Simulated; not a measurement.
# Hf_Al (+1) in a 54-atom cell of AlN (F-43m), part 3 of 3

How does the lattice of AlN (F-43m) respond to Hf_Al at charge +1, and which states lie at the filling edge? The model is a cell of 54 host atoms with 1 Al taken out and 1 Hf put in.

Plane-wave PAW DFT, r2SCAN and PBEsol; relaxation and single points of a defect supercell at fixed charge in a uniform background.

So far. Step 3 (Levels and charges at this geometry): Under r2SCAN at the first k-point of a 2×2×2 shifted mesh, the highest filled state is spread over 27 of 54 atoms, and the lowest empty one, 4.85 eV above it, is spread over 24 of 54 atoms. Step 4 (Levels and charges at this geometry, PBEsol): Under PBEsol at the first k-point of a 2×2×2 shifted mesh, the highest filled state is spread over 27 of 54 atoms, and the lowest empty one, 4.17 eV above it, is spread over 29 of 54 atoms.

### Step 5. One more run at this charge

Level of this step: plane-wave PAW DFT, r2SCAN; relaxation of a defect supercell at fixed charge, one choice changed.

The first relaxation is repeated from another random start, with a change in its input.

The input, qp1.try0/input.yaml:

```yaml
crystal:
  lattice:
    - [0.0, 6.55463774, 6.55463774]
    - [6.55463774, 0.0, 6.55463774]
    - [6.55463774, 6.55463774, 0.0]
  atoms:
    - { symbol: Al, position: [0.0, 0.0, 0.0] }
    - { symbol: "N", position: [0.08333333, 0.08333333, 0.08333333] }
    - { symbol: Al, position: [0.0, 0.0, 0.33333333] }
    - { symbol: "N", position: [0.08333333, 0.08333333, 0.41666667] }
    - { symbol: Al, position: [0.0, 0.0, 0.66666667] }
    - { symbol: "N", position: [0.08333333, 0.08333333, 0.75] }
    - { symbol: Al, position: [0.0, 0.33333333, 0.0] }
    - { symbol: "N", position: [0.08333333, 0.41666667, 0.08333333] }
    - { symbol: Al, position: [0.0, 0.33333333, 0.33333333] }
    - { symbol: "N", position: [0.08333333, 0.41666667, 0.41666667] }
    - { symbol: Al, position: [0.0, 0.33333333, 0.66666667] }
    - { symbol: "N", position: [0.08333333, 0.41666667, 0.75] }
    - { symbol: Al, position: [0.0, 0.66666667, 0.0] }
    - { symbol: "N", position: [0.08333333, 0.75, 0.08333333] }
    - { symbol: Al, position: [0.0, 0.66666667, 0.33333333] }
    - { symbol: "N", position: [0.08333333, 0.75, 0.41666667] }
    - { symbol: Al, position: [0.0, 0.66666667, 0.66666667] }
    - { symbol: "N", position: [0.08333333, 0.75, 0.75] }
    - { symbol: Al, position: [0.33333333, 0.0, 0.0] }
    - { symbol: "N", position: [0.41666667, 0.08333333, 0.08333333] }
    - { symbol: Al, position: [0.33333333, 0.0, 0.33333333] }
    - { symbol: "N", position: [0.41666667, 0.08333333, 0.41666667] }
    - { symbol: Al, position: [0.33333333, 0.0, 0.66666667] }
    - { symbol: "N", position: [0.41666667, 0.08333333, 0.75] }
    - { symbol: Al, position: [0.33333333, 0.33333333, 0.0] }
    - { symbol: "N", position: [0.41666667, 0.41666667, 0.08333333] }
    - { symbol: Al, position: [0.33333333, 0.33333333, 0.33333333] }
    - { symbol: "N", position: [0.41666667, 0.41666667, 0.41666667] }
    - { symbol: Al, position: [0.33333333, 0.33333333, 0.66666667] }
    - { symbol: "N", position: [0.41666667, 0.41666667, 0.75] }
    - { symbol: Al, position: [0.33333333, 0.66666667, 0.0] }
    - { symbol: "N", position: [0.41666667, 0.75, 0.08333333] }
    - { symbol: Al, position: [0.33333333, 0.66666667, 0.33333333] }
    - { symbol: "N", position: [0.41666667, 0.75, 0.41666667] }
    - { symbol: Hf, position: [0.33333333, 0.66666667, 0.66666667] }
    - { symbol: "N", position: [0.41666667, 0.75, 0.75] }
    - { symbol: Al, position: [0.66666667, 0.0, 0.0] }
    - { symbol: "N", position: [0.75, 0.08333333, 0.08333333] }
    - { symbol: Al, position: [0.66666667, 0.0, 0.33333333] }
    - { symbol: "N", position: [0.75, 0.08333333, 0.41666667] }
    - { symbol: Al, position: [0.66666667, 0.0, 0.66666667] }
    - { symbol: "N", position: [0.75, 0.08333333, 0.75] }
    - { symbol: Al, position: [0.66666667, 0.33333333, 0.0] }
    - { symbol: "N", position: [0.75, 0.41666667, 0.08333333] }
    - { symbol: Al, position: [0.66666667, 0.33333333, 0.33333333] }
    - { symbol: "N", position: [0.75, 0.41666667, 0.41666667] }
    - { symbol: Al, position: [0.66666667, 0.33333333, 0.66666667] }
    - { symbol: "N", position: [0.75, 0.41666667, 0.75] }
    - { symbol: Al, position: [0.66666667, 0.66666667, 0.0] }
    - { symbol: "N", position: [0.75, 0.75, 0.08333333] }
    - { symbol: Al, position: [0.66666667, 0.66666667, 0.33333333] }
    - { symbol: "N", position: [0.75, 0.75, 0.41666667] }
    - { symbol: Al, position: [0.66666667, 0.66666667, 0.66666667] }
    - { symbol: "N", position: [0.75, 0.75, 0.75] }
  host:
    repeats: [3, 3, 3]
    atoms:
      - { symbol: Al, position: [0.0, 0.0, 0.0] }
      - { symbol: "N", position: [0.25, 0.25, 0.25] }
total_charge: 1
basis:
  ecutwfc: 500
  xc_grid: 2
hamiltonian:
  xc: r2scan
kpoints:
  mp_grid: { grid: [1, 1, 1], shift: [0.25, 0.25, 0.25] }
scf:
  occupations: { method: cold, width: 0.3 }
  max_iter: 100
output:
  forces: true
  charged_corrections:
    epsilon: 4.64
    static_epsilon: 8.52
    defect_position: [0.333333, 0.666667, 0.666667]
relax:
  f_tol: 0.02
  max_steps: 40
  random_displacement: { amplitude: 0.05, seed: 5249 }
```

Started as:

```sh
> dft run input.yaml --threads 4 --pin off --max-ram 7536MiB --backend cpu --events-out ev --progress --plain --runs-dir out
```

Numbers of over 12 decimals in the logs are rounded to 6 here.

The log of the run:

```text
[...]
Crystal: 54 atoms, lattice volume = 563.217 Å³
Basis set: ecut = 500 eV, 14331 PW (Γ), exchange–correlation on 144×144×144 points (8 copies of the dense FFT grid, shifted against one another)
Bands: 173, of which v1, the nominal top of the filled ones, is band 119 counted from 1 (118 counted from 0)
Symmetry: 1 space group operations
k-points: 1
[...]
SCF iter   1: F=—  HF=-40263.163589 eV  |F-HF|=—  |Δ(HF+E_count)|=         —  Δρ=1.52e-2  dr2=1.72e0  dr2_τ=4.87e0  ethr=1.77e-3  ⟨swp⟩=9.0  Hψ=878  notcnv=0
[...]
SCF iter   3: F=—  HF=-40264.830869 eV  |F-HF|=—  |Δ(HF+E_count)|=   1.70e-2  S|Δr|=    0.00e0  Δρ=3.35e-3  dr2=4.30e-2  dr2_τ=3.75e-3  ethr=1.03e-4  ⟨swp⟩=2.0  Hψ=197  notcnv=0  defer=10
automatic band count: iteration 3 solves 138 bands in place of 173: the levels show a gap, and the empty bands left out lie too high to hold charge; the band table lists the bands solved (type scf.n_extra_bands for more)
SCF iter   4: F=—  HF=-40264.819243 eV  |F-HF|=—  |Δ(HF+E_count)|=   1.16e-2  S|Δr|=    0.00e0  Δρ=1.41e-3  dr2=6.80e-3  dr2_τ=9.19e-4  ethr=1.81e-5  ⟨swp⟩=2.0  Hψ=233  notcnv=0  defer=10
[...]
SCF iter   7: F=-40264.819850 eV  HF=-40264.819848 eV  |F-HF|=1.90e-6  |Δ(HF+E_count)|=   1.04e-5  S|Δr|=    0.00e0  Δρ=2.73e-5  dr2=2.92e-6  dr2_τ=4.23e-7  ethr=4.20e-9  ⟨swp⟩=4.0  Hψ=494  notcnv=0
SCF 1 converged in 7 iterations: F = -40264.819850 eV  dr2 = 2.92e-6
[...]
[... 10 atoms left out ...]
  atom  29  Al    -0.00041354     0.00181797    -0.00255559
  atom  30  N      0.00503025    -0.00300589    -0.00508349
  [... 2 atoms left out ...]
  atom  33  Al    -0.00305209    -0.00111947     0.00154170
  atom  34  N      0.00480863     0.00155744    -0.00753978
  atom  35  Hf    -0.00155227     0.00344912     0.00962991
  atom  36  N      0.00516744     0.00107463    -0.00318297
  [... 14 atoms left out ...]
  atom  51  Al    -0.00492984     0.00088548     0.00558099
  [... 1 atom left out ...]
  atom  53  Al    -0.00052461     0.00045644    -0.00109992
  [... 1 atom left out ...]
  max |Σ_I F_I| component: 5.27e-2 eV/Å
--- Charged-cell corrections in eV (Makov–Payne, q = +1.000 e, ε = 8.520) ---
[...]
E_corr1          = +0.295549  (monopole, q²α_M/2εL)
[...]
--- Band table (eV) ---
[...]
--- Relaxed structure (6 steps of the walk, 5 accepted, 0 SCFs on fresh bases) ---
  F+E_penalty+E_count = -40267.38998588 eV   max|allowed force component| = 1.060e-2 eV/Å
  atoms:
    - { symbol: Al, position: [-0.000800, -0.000237, 0.000733] }
    - { symbol: N, position: [0.083415, 0.082849, 0.083802] }
    [... 14 atoms left out ...]
    - { symbol: Al, position: [-0.005483, 0.665630, 0.666533] }
    - { symbol: N, position: [0.066902, 0.755280, 0.756061] }
    [... 10 atoms left out ...]
    - { symbol: Al, position: [0.332667, 0.327528, 0.666518] }
    - { symbol: N, position: [0.422307, 0.399895, 0.756058] }
    [... 2 atoms left out ...]
    - { symbol: Al, position: [0.332688, 0.665650, 0.328342] }
    - { symbol: N, position: [0.422316, 0.755286, 0.400618] }
    - { symbol: Hf, position: [0.332344, 0.665376, 0.666142] }
    - { symbol: N, position: [0.421335, 0.754292, 0.755089] }
    [... 14 atoms left out ...]
    - { symbol: Al, position: [0.672411, 0.665515, 0.328895] }
    [... 1 atom left out ...]
    - { symbol: Al, position: [0.671651, 0.665418, 0.666331] }
    [... 1 atom left out ...]
[key lines of the parts left out:]
SCF converged after 2 iterations
Free energy (F): -40267.389986 eV
Fermi energy:    9.893978 eV
```

Wall time 55 s (4 threads of Arm Neoverse V1, shared host); peak memory 1.2 GiB; 3.5 min of CPU time.

What was changed: wide smearing. The energy stays within 0.1 meV, so this change doesn't matter here.

From the caveats of place-levels on the r2SCAN run of this state at a 2×2×2 shifted mesh, each cut to its opening words:

- charge +1: it parts from the run at its places by a charge that spreads by about 2.1 Å along one vector (1.3 Å or more is wide), by its potential at epsilon 4.64, taken [...]

### Step 6. What came out

```json
{
  "charge": "+1",
  "total moment": "none, the run has no spin polarisation",
  "energy gained in the first finished relaxation of this state as set up": "2.36 eV, from the randomly displaced start",
  "largest displacement from the ideal sites (r2SCAN)": "0.12 Å",
  "neighbours of Hf35 (r2SCAN)": "N 2.01, N 2.01, N 2.01, N 2.02, Al 3.13, Al 3.13, Al 3.13, Al 3.14, Al 3.14, Al 3.14, Al 3.14, Al 3.14, Al 3.14, Al 3.15 Å",
  "move of Hf35 off its site": "0.02 Å",
  "highest filled state at the first k-point (r2SCAN, 2×2×2 shifted mesh)": "spread over 27 of 54 atoms",
  "lowest empty state at the first k-point (r2SCAN, 2×2×2 shifted mesh)": "4.85 eV above it, spread over 24 of 54 atoms",
  "highest filled state at the first k-point (PBEsol, 2×2×2 shifted mesh)": "spread over 27 of 54 atoms",
  "lowest empty state at the first k-point (PBEsol, 2×2×2 shifted mesh)": "4.17 eV above it, spread over 29 of 54 atoms"
}
```

**Reading.** At charge +1 the cell relaxes by 2.36 eV from its start (a figure that depends in part on that start) in its first finished relaxation; after the last one (r2SCAN) atoms stand up to 0.12 Å from the ideal sites; at the first k-point (r2SCAN, 2×2×2 shifted mesh) the highest filled state is spread over 27 of 54 atoms and the lowest empty one lies 4.85 eV above it. place-levels (r2SCAN) holds charge +1 at 0 μB, and puts (+1/0) at 3.85 eV above the valence top, with a gap of 3.93 eV. The energy fell by 2.363 eV from the randomly displaced start; against the sites as typed, N18 ends farthest off, by 0.12 Å, once the mean shift is taken out. Under r2SCAN at a 2×2×2 shifted mesh the largest force component on this structure is 0.15 eV/Å, so it isn't at rest in these settings. Against a neutral run at the same places, place-levels reads the difference in charge as wide (2.07 Å where it is widest against the cell, wide from 1.31 Å); the carrier so read can be that of either run. Keep in mind (r2SCAN results): r2SCAN makes the gap too small and tends to spread out bound carriers; spin–orbit coupling, which can matter with heavy atoms, is left out; force components of up to 0.15 eV/Å remain in a run at the final settings.

[Logs are printed without paths, hosts, clocks, repeated set-up lines and the standing remarks that a program may print on its own settings, such as how far it seeks lower states.]

[Hosts, paths, dates, database ids (printed as entryN), source tags and the programs' standing remarks are cut or masked in the printed files.]

[A defect's name tells the site on which it was built; relaxed atoms can leave that site.]

[For some hosts the program warned that the k-mesh of the response run may be too coarse for force constants and the static dielectric constant; such warnings are not shown here.]
